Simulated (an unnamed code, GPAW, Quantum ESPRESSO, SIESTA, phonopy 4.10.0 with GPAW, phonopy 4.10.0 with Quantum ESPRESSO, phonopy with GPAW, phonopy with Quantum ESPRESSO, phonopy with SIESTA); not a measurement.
# Sr3SnO (Pm-3m): frozen phonons in the unit cell

Is this structure of Sr3SnO (Pm-3m) stable at the zone centre, and do the programs agree?

Main program and level: Quantum ESPRESSO 7.5; DFT LDA, plane waves, GBRV ultrasoft pseudopotentials (first level).

This is a report of a sequence of runs, with most program output left out.

## 1. The starting structure

The structure is cubic, space group Pm-3m (No. 221). The conventional cell has a = 5.120 Å, b = 5.120 Å, c = 5.120 Å, α = 90.00°, β = 90.00°, γ = 90.00°. Nearest to Sr lie 2 O at 2.56 Å. Nearest to Sn lie 12 Sr at 3.62 Å. Nearest to O lie 6 Sr at 2.56 Å. Farther neighbours and most contacts between anions are not listed.

## 2. A probe with smearing

A cheap run with smearing and empty bands tells whether the crystal has a gap, which sets the smearing width and the k meshes later on.

This step: DFT LDA, scalar-relativistic, plane waves, PAW; PAW set soft_1 (unnamed code).

input.yaml

```yaml
crystal:
  lattice:
    - [5.12, 0.0, 0.0]
    - [0.0, 5.12, 0.0]
    - [0.0, 0.0, 5.12]
  atoms:
    - { symbol: Sr, position: [0.0, 0.5, 0.5] }
    - { symbol: Sr, position: [0.5, 0.0, 0.5] }
    - { symbol: Sr, position: [0.5, 0.5, 0.0] }
    - { symbol: Sn, position: [0.0, 0.0, 0.0] }
    - { symbol: O, position: [0.5, 0.5, 0.5] }
kpoints:
  mp_grid: { grid: [4, 4, 4] }
hamiltonian:
  xc: lda
  pseudopotentials: { kind: paw, paw: { folder: soft_1 }, xc_functional: pbe }
scf:
  occupations: { method: gaussian, width: 0.1 }
output:
  forces: true
  stress: true
  eigenvalues: true
```

Command:

```sh
> dft run input.yaml --threads 8 --pin off --max-ram 17408MiB --backend cpu --events-out ev --progress --plain --runs-dir out
```

Run time: 1.2 s. Hardware: 8 threads of Arm Neoverse V1, shared host; peak memory 0.45 GiB; 4.5 s of CPU time.

Worked out from the results:

```yaml
pressure: -2.758 GPa
volume_per_atom: 26.84 Å³
gap_on_the_k_mesh: 0 eV
```

No gap opens on this mesh, so smearing is kept; the start stands at -2.8 GPa.

## 3. The level's own cell, Quantum ESPRESSO LDA

A level has its own equilibrium cell, which is sought here; levels that aren't relaxed below take the first one's cell. Plane waves with GBRV ultrasoft potentials: the basis doesn't move with the atoms and converges with the cutoff.

This step: DFT LDA, plane waves, GBRV ultrasoft pseudopotentials (Quantum ESPRESSO 7.5).

relax.py

```python
import os
import numpy as np
from ase.io import read, write
from ase.calculators.espresso import Espresso, EspressoProfile
from ase.constraints import FixSymmetry
from ase.optimize import BFGS
from ase.filters import FrechetCellFilter

def calculator(label):
    return Espresso(profile=EspressoProfile(command='mpirun -n 8 pw.x -nk 8', pseudo_dir=os.path.abspath('pseudo')), directory=label,
                    pseudopotentials={'Sr': 'Sr.upf', 'Sn': 'Sn.upf', 'O': 'O.upf'}, kpts=(8, 8, 8),
                    input_data=dict(ecutwfc=61.0, ecutrho=366.0, occupations='smearing', smearing='fd', degauss=0.00735, conv_thr=1e-10,
                                    mixing_beta=0.7, electron_maxstep=200, tprnfor=True, tstress=True))

atoms = read('POSCAR')
atoms.set_constraint(FixSymmetry(atoms, symprec=1e-3))
atoms.calc = calculator('relax')
opt = BFGS(FrechetCellFilter(atoms), trajectory='relax.traj')
if not opt.run(fmax=0.002, steps=80):
    raise RuntimeError('relaxation not converged')
print('cell', atoms.cell.cellpar().round(4), 'volume per atom', round(atoms.get_volume() / len(atoms), 4))
```

POSCAR

```
Sr Sn O 
 1.0000000000000000
     5.1200000000000001    0.0000000000000000    0.0000000000000000
     0.0000000000000000    5.1200000000000001    0.0000000000000000
     0.0000000000000000    0.0000000000000000    5.1200000000000001
 Sr  Sn  O  
   3   1   1
Direct
  0.0000000000000000  0.5000000000000000  0.5000000000000000
  0.5000000000000000  0.0000000000000000  0.5000000000000000
  0.5000000000000000  0.5000000000000000  0.0000000000000000
  0.0000000000000000  0.0000000000000000  0.0000000000000000
  0.5000000000000000  0.5000000000000000  0.5000000000000000
```

Command:

```sh
> python relax.py
```

Step by step:

| step | energy less that of the first step (eV) | volume (Å³) |
| --- | --- | --- |
| 1 | 0.0000 | 134.22 |
| 2 | -0.0086 | 133.69 |
| 3 | -0.0638 | 126.41 |
| 4 | -0.0642 | 126.86 |

| conventional cell, symmetrised | before | after | change |
| --- | --- | --- | --- |
| a (Å) | 5.120 | 5.025 | -1.9 % |
| b (Å) | 5.120 | 5.025 | -1.9 % |
| c (Å) | 5.120 | 5.025 | -1.9 % |
| volume (Å³/atom) | 26.84 | 25.37 | -5.5 % |

Final coordinates:

```cif
data_structure
_symmetry_space_group_name_H-M 'P 1'
_symmetry_Int_Tables_number 1
_cell_length_a 5.0247
_cell_length_b 5.0247
_cell_length_c 5.0247
_cell_angle_alpha 90.000
_cell_angle_beta 90.000
_cell_angle_gamma 90.000
_cell_volume 126.86
loop_
_atom_site_label
_atom_site_type_symbol
_atom_site_fract_x
_atom_site_fract_y
_atom_site_fract_z
_atom_site_occupancy
Sr1 Sr 0.00000 0.50000 0.50000 1
Sr2 Sr 0.50000 0.00000 0.50000 1
Sr3 Sr 0.50000 0.50000 0.00000 1
Sn4 Sn 0.00000 0.00000 0.00000 1
O5 O 0.50000 0.50000 0.50000 1
```

Worked out from the results:

```
volume per atom : 25.37 Å³
```

The cutoff is raised for this step, since the stress converges more slowly than the forces and a low one would shrink the cell.

## 4. Forces on displaced atoms, Quantum ESPRESSO LDA (own cell)

At the zone centre all cells move alike, so single atoms of the unit cell are moved, by 0.02 Å along the few directions that symmetry leaves unlike.

forces.py

```python
import os
import numpy as np
from ase.io import read, write
from ase.calculators.espresso import Espresso, EspressoProfile
from glob import glob

def calculator(label):
    return Espresso(profile=EspressoProfile(command='mpirun -n 8 pw.x -nk 8', pseudo_dir=os.path.abspath('pseudo')), directory=label,
                    pseudopotentials={'Sr': 'Sr.upf', 'Sn': 'Sn.upf', 'O': 'O.upf'}, kpts=(8, 8, 8),
                    input_data=dict(ecutwfc=45.0, ecutrho=270.0, occupations='smearing', smearing='fd', degauss=0.00735, conv_thr=1e-10,
                                    mixing_beta=0.7, electron_maxstep=200, tprnfor=True, tstress=False))

forces = []
for name in sorted(glob('POSCAR-*')):
    atoms = read(name, format='vasp')
    atoms.calc = calculator(name.replace('POSCAR', 'disp'))
    forces.append(atoms.get_forces())
    print(name, 'energy', round(atoms.get_potential_energy(), 6), 'eV  largest force', round(float(abs(forces[-1]).max()), 5), 'eV/A', flush=True)
np.save('forces.npy', np.array(forces))
```

POSCAR

```
Sr Sn O 
 1.0000000000000000
     5.0247381000000004    0.0000000000000000    0.0000000000000000
     0.0000000000000000    5.0247381000000004    0.0000000000000000
     0.0000000000000000    0.0000000000000000    5.0247381000000004
 Sr  Sn  O  
   3   1   1
Direct
  0.0000000000000000  0.5000000000000000  0.5000000000000000
  0.5000000000000000  0.0000000000000000  0.5000000000000000
  0.5000000000000000  0.5000000000000000  0.0000000000000000
  0.0000000000000000  0.0000000000000000  0.0000000000000000
  0.5000000000000000  0.5000000000000000  0.5000000000000000
```

displace.py

```python
import phonopy
from phonopy.interface.calculator import read_crystal_structure, write_supercells_with_displacements

cell, info = read_crystal_structure('POSCAR', interface_mode='vasp')
ph = phonopy.Phonopy(cell, supercell_matrix=[1, 1, 1], primitive_matrix='P')
ph.generate_displacements(distance=0.02)
write_supercells_with_displacements('vasp', ph.supercell, ph.supercells_with_displacements)
ph.save('phonopy_disp.yaml')
print(len(ph.supercells_with_displacements), 'displaced supercells of', len(ph.supercell), 'atoms')
```

Command:

```sh
> python displace.py
> python forces.py
```

The largest force components lie between 0.053 and 0.095 eV/Å. The forces are taken at 45 Ry, well under the cutoff of the relaxation, so they carry a larger basis error.

## 5. Force constants by phonopy, Quantum ESPRESSO LDA (own cell)

Forces over shifts give the constants, symmetry fills in the rest, and the drift of the forces is removed so that the acoustic modes vanish at Γ.

phonons.py

```python
import numpy as np
import phonopy

ph = phonopy.load('phonopy_disp.yaml', produce_fc=False, is_nac=False)
f = np.load('forces.npy')
ph.forces = f - f.mean(axis=1, keepdims=True)
ph.produce_force_constants()
ph.symmetrize_force_constants()
ph.run_qpoints([[0, 0, 0]])
print('THz', np.round(ph.qpoints.frequencies[0], 3))
ph.set_irreps([0, 0, 0], degeneracy_tolerance=0.05)
ph.show_irreps()
```

Command:

```sh
> python phonons.py
```

Worked out from the results:

```
highest optical zone-centre mode (no LO-TO term) : 263.7 cm⁻¹
lowest optical zone-centre mode                  : 85.63 cm⁻¹
```

No LO-TO term; unit eigenvectors of the mass-weighted matrix. The modes at Γ (shares of kinetic energy by element, %):

| mode | frequency (cm⁻¹) | symmetry | Sr % | Sn % | O % |
| --- | --- | --- | --- | --- | --- |
| 1 | 0.0 | T1u | 66 | 30 | 4 |
| 2 | 0.0 | T1u | 66 | 30 | 4 |
| 3 | 0.0 | T1u | 66 | 30 | 4 |
| 4 | 85.6 | T2u | 100 | 0 | 0 |
| 5 | 85.6 | T2u | 100 | 0 | 0 |
| 6 | 85.6 | T2u | 100 | 0 | 0 |
| 7 | 91.3 | T1u | 30 | 70 | 0 |
| 8 | 91.3 | T1u | 30 | 70 | 0 |
| 9 | 91.3 | T1u | 30 | 70 | 0 |
| 10 | 166.0 | T1u | 99 | 0 | 1 |
| 11 | 166.0 | T1u | 99 | 0 | 1 |
| 12 | 166.0 | T1u | 99 | 0 | 1 |
| 13 | 263.7 | T1u | 5 | 0 | 95 |
| 14 | 263.7 | T1u | 5 | 0 | 95 |
| 15 | 263.7 | T1u | 5 | 0 | 95 |

Displacements in mode 6 (85.6 cm⁻¹), the largest set to 1:
```
Sr1  0.00 -0.96  0.50
Sr2 -1.00  0.00 -0.50
Sr3  1.00  0.96  0.00
Sn4  0.00  0.00  0.00
O5   0.00  0.00  0.00
```

Displacements in mode 7 (91.3 cm⁻¹), the largest set to 1:
```
Sr1 -0.06 -0.43  0.19
Sr2 -0.05 -0.46  0.19
Sr3 -0.05 -0.43  0.21
Sn4  0.13  1.00 -0.46
O5  -0.03 -0.23  0.10
```

The lowest optical mode at Γ lies at 86 cm⁻¹.

## 6. The level's own cell, GPAW LDA

A level has its own equilibrium cell, which is sought here; levels that aren't relaxed below take the first one's cell. Plane waves don't move with the atoms and converge with the cutoff; the PAW setups add fixed atomic parts.

This step: DFT LDA, scalar-relativistic, plane waves, GPAW PAW setups (GPAW 26.7.0).

relax.py

```python
import os
import numpy as np
from ase.io import read, write
from gpaw import GPAW, PW, FermiDirac
from ase.constraints import FixSymmetry
from ase.optimize import BFGS
from ase.filters import FrechetCellFilter

def calculator(label):
    return GPAW(mode=PW(850), xc='LDA', kpts={'size': (8, 8, 8), 'gamma': True}, occupations=FermiDirac(0.1),
                convergence={'forces': 1e-4, 'density': 1e-7}, maxiter=200, txt=label + '.txt')

atoms = read('POSCAR')
atoms.set_constraint(FixSymmetry(atoms, symprec=1e-3))
atoms.calc = calculator('relax')
opt = BFGS(FrechetCellFilter(atoms), trajectory='relax.traj')
if not opt.run(fmax=0.002, steps=80):
    raise RuntimeError('relaxation not converged')
print('cell', atoms.cell.cellpar().round(4), 'volume per atom', round(atoms.get_volume() / len(atoms), 4))
```

POSCAR is that of step 4.

Command:

```sh
> mpirun -n 8 gpaw python relax.py
```

Step by step:

| step | energy less that of the first step (eV) | volume (Å³) |
| --- | --- | --- |
| 1 | 0.0000 | 126.86 |
| 2 | -0.0001 | 126.92 |
| 3 | -0.0009 | 127.66 |

| conventional cell, symmetrised | before | after | change |
| --- | --- | --- | --- |
| a (Å) | 5.025 | 5.035 | +0.2 % |
| b (Å) | 5.025 | 5.035 | +0.2 % |
| c (Å) | 5.025 | 5.035 | +0.2 % |
| volume (Å³/atom) | 25.37 | 25.53 | +0.6 % |

The relaxed structure:

```xyz
5
Lattice="5.0353 0.0000 0.0000 0.0000 5.0353 0.0000 0.0000 0.0000 5.0353" Properties=species:S:1:pos:R:3 pbc="T T T"
Sr    0.0000    2.5176    2.5176
Sr    2.5176    0.0000    2.5176
Sr    2.5176    2.5176    0.0000
Sn    0.0000    0.0000    0.0000
O     2.5176    2.5176    2.5176
```

Numbers from this step:

```
volume per atom : 25.53 Å³
```

Its volume is 0.6 % above that of the first level. The cutoff is raised for this step, since the stress converges more slowly than the forces and a low one would shrink the cell.

## 7. Displaced cells, GPAW LDA (own cell)

forces.py

```python
import os
import numpy as np
from ase.io import read, write
from gpaw import GPAW, PW, FermiDirac
from glob import glob
from ase.parallel import parprint, world

def calculator(label):
    return GPAW(mode=PW(650), xc='LDA', kpts={'size': (8, 8, 8), 'gamma': True}, occupations=FermiDirac(0.1),
                convergence={'forces': 1e-4, 'density': 1e-7}, maxiter=200, txt=label + '.txt')

forces = []
for name in sorted(glob('POSCAR-*')):
    atoms = read(name, format='vasp')
    atoms.calc = calculator(name.replace('POSCAR', 'disp'))
    forces.append(atoms.get_forces())
    parprint(name, 'energy', round(atoms.get_potential_energy(), 6), 'eV  largest force', round(float(abs(forces[-1]).max()), 5), 'eV/A', flush=True)
if world.rank == 0:
    np.save('forces.npy', np.array(forces))
```

POSCAR

```
Sr Sn O 
 1.0000000000000000
     5.0352584000000009    0.0000000000000000    0.0000000000000000
     0.0000000000000000    5.0352584000000009    0.0000000000000000
     0.0000000000000000    0.0000000000000000    5.0352584000000009
 Sr  Sn  O  
   3   1   1
Direct
  0.0000000000000000  0.5000000000000000  0.5000000000000000
  0.5000000000000000  0.0000000000000000  0.5000000000000000
  0.5000000000000000  0.5000000000000000  0.0000000000000000
  0.0000000000000000  0.0000000000000000  0.0000000000000000
  0.5000000000000000  0.5000000000000000  0.5000000000000000
```

displace.py is that of step 4.

Command:

```sh
> python displace.py
> mpirun -n 8 gpaw python forces.py
```

Worked out from the results:

```yaml
net_force_left_over_by_displaced_cell: 0, 0, 3.10e-4 eV/Å
```

The largest force components lie between 0.052 and 0.096 eV/Å. The forces are taken at 650 eV, well under the cutoff of the relaxation, so they carry a larger basis error.

## 8. From forces to phonons, GPAW LDA (own cell)

phonons.py is that of step 5.

Command:

```sh
> python phonons.py
```

Worked out from the results:

```
highest optical zone-centre mode (no LO-TO term) : 264.5 cm⁻¹
lowest optical zone-centre mode                  : 85.94 cm⁻¹
```

No LO-TO term; unit eigenvectors of the mass-weighted matrix. Modes at Γ, with each element's share of the kinetic energy:

| mode | frequency (cm⁻¹) | symmetry | Sr % | Sn % | O % |
| --- | --- | --- | --- | --- | --- |
| 1 | 0.0 | T1u | 66 | 30 | 4 |
| 2 | 0.0 | T1u | 66 | 30 | 4 |
| 3 | 0.0 | T1u | 66 | 30 | 4 |
| 4 | 85.9 | T2u | 100 | 0 | 0 |
| 5 | 85.9 | T2u | 100 | 0 | 0 |
| 6 | 85.9 | T2u | 100 | 0 | 0 |
| 7 | 90.8 | T1u | 30 | 70 | 0 |
| 8 | 90.8 | T1u | 30 | 70 | 0 |
| 9 | 90.8 | T1u | 30 | 70 | 0 |
| 10 | 166.1 | T1u | 99 | 0 | 1 |
| 11 | 166.1 | T1u | 99 | 0 | 1 |
| 12 | 166.1 | T1u | 99 | 0 | 1 |
| 13 | 264.5 | T1u | 5 | 0 | 95 |
| 14 | 264.5 | T1u | 5 | 0 | 95 |
| 15 | 264.5 | T1u | 5 | 0 | 95 |

The highest optical mode goes from 263.7 cm⁻¹ in the first level to 264.5 cm⁻¹, in a cell 0.6 % larger.

## 9. Side by side: Quantum ESPRESSO LDA GBRV ultrasoft 45 (own cell) and GPAW LDA 650 (own cell)

Modes are matched by rank at each shared wavevector, so modes of unlike symmetry can be paired where their order differs.

Worked out from the results:

| Item | Value |
| --- | --- |
| root-mean-square difference | 0.5 cm⁻¹ |
| largest difference | 0.79 cm⁻¹ |

Mode numbers are those of the first run; the acoustic modes at Γ are left out. Frequencies side by side, by row:

| q (reciprocal lattice) | mode | Quantum ESPRESSO LDA GBRV ultrasoft 45 (own cell) (cm⁻¹) | GPAW LDA 650 (own cell) (cm⁻¹) |
| --- | --- | --- | --- |
| 0 0 0 | 4 | 85.63 | 85.94 |
| 0 0 0 | 5 | 85.63 | 85.94 |
| 0 0 0 | 6 | 85.63 | 85.94 |
| 0 0 0 | 7 | 91.29 | 90.79 |
| 0 0 0 | 8 | 91.29 | 90.79 |
| 0 0 0 | 9 | 91.29 | 90.79 |
| 0 0 0 | 10 | 166 | 166.1 |
| 0 0 0 | 11 | 166 | 166.1 |
| 0 0 0 | 12 | 166 | 166.1 |
| 0 0 0 | 13 | 263.7 | 264.5 |
| 0 0 0 | 14 | 263.7 | 264.5 |
| 0 0 0 | 15 | 263.7 | 264.5 |

The largest difference on the solved modes is 0.79 cm⁻¹, 0.30 % of the first level's highest frequency.

## 10. The level's own cell, SIESTA LDA DZP

A level has its own equilibrium cell, which is sought here; levels that aren't relaxed below take the first one's cell. Strictly confined atomic orbitals (DZP) keep the basis small; forces then carry an error of the basis and a ripple from the real-space grid.

This step: DFT LDA, numerical atomic orbitals (DZP), PseudoDojo norm-conserving pseudopotentials converted to PSML (SIESTA 5.4.2).

relax.py

```python
import os
import numpy as np
from ase.io import read, write
from ase.units import Rydberg
from ase.calculators.siesta import Siesta
from ase.calculators.siesta.parameters import Species
from ase.constraints import FixSymmetry
from ase.optimize import BFGS
from ase.filters import FrechetCellFilter

def calculator(label):
    return Siesta(label='siesta', directory=label, command='mpirun -n 8 siesta < PREFIX.fdf > PREFIX.out', xc='PW92', basis_set='DZP',
                  energy_shift=0.005 * Rydberg, mesh_cutoff=800 * Rydberg, spin='non-polarized', pseudo_path=os.path.abspath('pseudo'), symlink_pseudos=True,
                  species=[Species(symbol=e, basis_set='DZP', pseudopotential=e + '.psml') for e in ['Sr', 'Sn', 'O']],
                  fdf_arguments={'kgrid.MonkhorstPack': ['8 0 0 0.0', '0 8 0 0.0', '0 0 8 0.0'], 'SCF.DM.Tolerance': 1e-6, 'MaxSCFIterations': 200, 'SCF.MustConverge': True,
                                 'ElectronicTemperature': '0.1 eV', 'SCF.Mixer.Weight': 0.2, 'SCF.Mixer.History': 8, 'Diag.ParallelOverK': True,
                                 'Grid.CellSampling': ['0.5 0.5 0.0', '0.5 0.0 0.5', '0.0 0.5 0.5']})

atoms = read('POSCAR')
atoms.set_constraint(FixSymmetry(atoms, symprec=1e-3))
atoms.calc = calculator('relax')
opt = BFGS(FrechetCellFilter(atoms), trajectory='relax.traj')
if not opt.run(fmax=0.002, steps=80):
    raise RuntimeError('relaxation not converged')
print('cell', atoms.cell.cellpar().round(4), 'volume per atom', round(atoms.get_volume() / len(atoms), 4))
```

POSCAR

```
Sr Sn O 
 1.0000000000000000
     5.0247381000000004    0.0000000000000000    0.0000000000000000
     0.0000000000000000    5.0247381000000004    0.0000000000000000
     0.0000000000000000    0.0000000000000000    5.0247381000000004
 Sr  Sn  O  
   3   1   1
Direct
  0.0000000000000000  0.5000000000000000  0.5000000000000000
  0.5000000000000000  0.0000000000000000  0.5000000000000000
  0.5000000000000000  0.5000000000000000  0.0000000000000000
  0.0000000000000000  0.0000000000000000  0.0000000000000000
  0.5000000000000000  0.5000000000000000  0.5000000000000000
```

Command:

```sh
> python relax.py
```

The steps of the relaxation:

| step | energy less that of the first step (eV) | volume (Å³) |
| --- | --- | --- |
| 1 | 0.0000 | 126.86 |
| 2 | -0.0439 | 128.00 |
| 3 | -0.2598 | 139.01 |
| 4 | -0.2666 | 141.24 |
| 5 | -0.2667 | 141.64 |

| conventional cell, symmetrised | before | after | change |
| --- | --- | --- | --- |
| a (Å) | 5.025 | 5.213 | +3.7 % |
| b (Å) | 5.025 | 5.213 | +3.7 % |
| c (Å) | 5.025 | 5.213 | +3.7 % |
| volume (Å³/atom) | 25.37 | 28.33 | +11.6 % |

The relaxed structure:

```cif
data_structure
_symmetry_space_group_name_H-M 'P 1'
_symmetry_Int_Tables_number 1
_cell_length_a 5.2127
_cell_length_b 5.2127
_cell_length_c 5.2127
_cell_angle_alpha 90.000
_cell_angle_beta 90.000
_cell_angle_gamma 90.000
_cell_volume 141.64
loop_
_atom_site_label
_atom_site_type_symbol
_atom_site_fract_x
_atom_site_fract_y
_atom_site_fract_z
_atom_site_occupancy
Sr1 Sr 0.00000 0.50000 0.50000 1
Sr2 Sr 0.50000 0.00000 0.50000 1
Sr3 Sr 0.50000 0.50000 0.00000 1
Sn4 Sn 0.00000 0.00000 0.00000 1
O5 O 0.50000 0.50000 0.50000 1
```

Worked out from the results:

* volume per atom: 28.33 Å³

Its volume is 11.6 % above that of the first level, more than one functional should allow: the basis or the potentials of one of the two are at fault.

(Part 1 of 2 ends here.)

[Host names and launcher messages were left out of these logs when they were recorded.]

[Logs are printed without paths, hosts, clocks, repeated set-up lines and the standing remarks that a program may print on its own settings, such as how far it seeks lower states.]

[Hosts, paths, dates, database ids (printed as entryN), source tags and the programs' standing remarks are cut or masked in the printed files.]
